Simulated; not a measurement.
**Lattice dynamics of RbH (Fm-3m)**

Symmetry: Fm-3m, No. 225, cubic system. The conventional cell has a = 5.788 Å, b = 5.788 Å, c = 5.788 Å, α = 90.00°, β = 90.00°, γ = 90.00°. Rb has 6 H at 2.89 Å nearest. H has 6 Rb at 2.89 Å nearest. Farther neighbours are not listed.

```xyz
2
Lattice="0.0000 2.8939 2.8939 2.8939 0.0000 2.8939 2.8939 2.8939 0.0000" Properties=species:S:1:pos:R:3 pbc="T T T"
Rb    0.0000    0.0000    0.0000
H     2.8939    2.8939    2.8939
```

| Item | Value |
| --- | --- |
| method | DFT LDA, scalar-relativistic, plane waves, PAW; PAW set soft_1 |
| program | unnamed code |
| settings of one run | cutoff 420 eV, 8×8×8 k-mesh, 4×4×4 q-mesh, fixed occupations, PAW set soft 1 |
| cost | 6 runs, 61 s in all on 4 threads of Arm Neoverse V1, shared host (the runs of this entry) |
| notes | The database entry behind the starting cell differs from later determinations by our own check (0.1 to 0.3 % short, probably kX units). The PAW files were made for PBE and serve the other functionals too. With the macroscopic field of the longitudinal modes the top of the zone-centre spectrum lies at 760 cm⁻¹, against 481 cm⁻¹ without it. These are harmonic frequencies at zero temperature: anharmonic shifts, linewidths and thermal expansion are left out. |
| space group after relaxation (within 0.01 Å) | Fm-3m |
| volume per atom | 24.2 Å³ |
| gap on the k-mesh | 2.43 eV |
| highest optical mode at the zone centre (no LO-TO term) | 481 cm⁻¹ |
| top of the zone-centre spectrum with the field | 760 cm⁻¹ |
| lowest optical zone-centre mode | 481 cm⁻¹ |
| mean high-frequency dielectric constant | 3.14 |
| mean static dielectric constant | 7.82 |
| largest Born charge (third of the trace) | 1.03 e |
| lowest mode on the q mesh (acoustic modes at Γ apart) | 38.3 cm⁻¹ |
| highest frequency on the path or at a solved wavevector | 760 cm⁻¹ |
| zero-point energy per atom | 61.4 meV |
| heat capacity at 300 K | 19.0 J/(mol atoms K) |
| vibrational entropy at 300 K | 30.6 J/(mol atoms K) |
| Debye temperature (second moment) | 793 K |
| imaginary modes on the 4×4×4 q mesh | none |

The structure is a minimum as far as tested: no mode is imaginary at the 8 irreducible wavevectors of the 4×4×4 mesh, and the softest away from the acoustic zeros lies at 38 cm⁻¹. Without the field, the optical modes at Γ form one degenerate level at 481 cm⁻¹.

[Logs are printed without paths, hosts, clocks, repeated set-up lines and the standing remarks that a program may print on its own settings, such as how far it seeks lower states.]

[Hosts, paths, dates, database ids (printed as entryN), source tags and the programs' standing remarks are cut or masked in the printed files.]
